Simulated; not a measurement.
The system is GdZn2, space group Imma.

```yaml
crystal:
  lattice:
    - [-2.23273, 3.56465, 3.79564]
    - [2.23273, -3.56465, 3.79564]
    - [4.46546, 7.12929, -7.59129]
  atoms:
    - { symbol: Gd, position: [0.21751, 0.46751, 0.37500] }
    - { symbol: Gd, position: [0.21751, 0.46751, 0.87500] }
    - { symbol: Gd, position: [0.78249, 0.53249, 0.12500] }
    - { symbol: Gd, position: [0.78249, 0.53249, 0.62500] }
    - { symbol: Zn, position: [0.38030, 0.83457, 0.27287] }
    - { symbol: Zn, position: [0.38030, 0.83457, 0.77287] }
    - { symbol: Zn, position: [0.61970, 0.16543, 0.22713] }
    - { symbol: Zn, position: [0.61970, 0.16543, 0.72713] }
    - { symbol: Zn, position: [0.21116, 0.16543, 0.02287] }
    - { symbol: Zn, position: [0.21116, 0.16543, 0.52287] }
    - { symbol: Zn, position: [0.78884, 0.83457, 0.47713] }
    - { symbol: Zn, position: [0.78884, 0.83457, 0.97713] }
```

Method: PBEsol with U = 6 eV on Gd f; plane-wave spin-polarised DFT, collinear, default PAW files, self-consistent single point. Run with cutoff 420 eV, 10×10×5 k-mesh, Fermi-Dirac occupations, smearing width 0.1 eV, search for lower states off, initial order antiferro q=(0,0,1/2) +-+-, supercell matrix ([1, 0, 0], [0, 1, 0], [0, 0, 2]), start orbitals atoms, PAW set soft 2, starting moments 7 -7 7 -7 0 0 0 0 0 0 0 0 μB. Functional: PBEsol with U = 6 eV on Gd f. The cell is a computed entry of a database, at its computed volume; whether it is the phase that this substance takes at low temperature was not checked, so the results belong to this structure alone. The program's own search for lower states was off in the run that this rests on. The 4f shell is half filled, so it carries no orbital moment to first order.

Q: What does the calculation give for the site moment?

By Hund's rule a half-filled 4f shell holds seven parallel spins, so Gd carries about 7 μB. Opposed moments of equal size cancel, so the cell has no net moment. Symmetry leaves 2 kinds of site among the 12 atoms, and equivalent atoms carry values of equal size. Of the site moment by atom, the largest in size is 7.16 μB, on Gd1.

Site moment by atom:

```csv
atom,site moment (μB)
Gd1,7.16
Gd2,-7.16
Gd3,7.16
Gd4,-7.16
Zn5,0.00
Zn6,0.00
Zn7,0.00
Zn8,0.00
Zn9,0.00
Zn10,0.00
Zn11,0.00
Zn12,0.00
```

Measured cost: 2.3 min on 8 threads of Arm Neoverse V1, shared host (SCF, PBEsol+U, spin-polarised, GdZn2, 12 atoms, k-mesh 10×10×5, cutoff 420 eV).

[Logs and program files are shortened in this print: banners, set-up blocks, solver, clock and traceback lines can be left out without a mark of their own.]

[Logs are printed without paths, hosts, clocks, repeated set-up lines and the standing remarks that a program may print on its own settings, such as how far it seeks lower states.]

[Hosts, paths, dates, database ids (printed as entryN), source tags and the programs' standing remarks are cut or masked in the printed files.]

[Where a cell is said to come from a database of computed structures, the database is the Materials Project.]
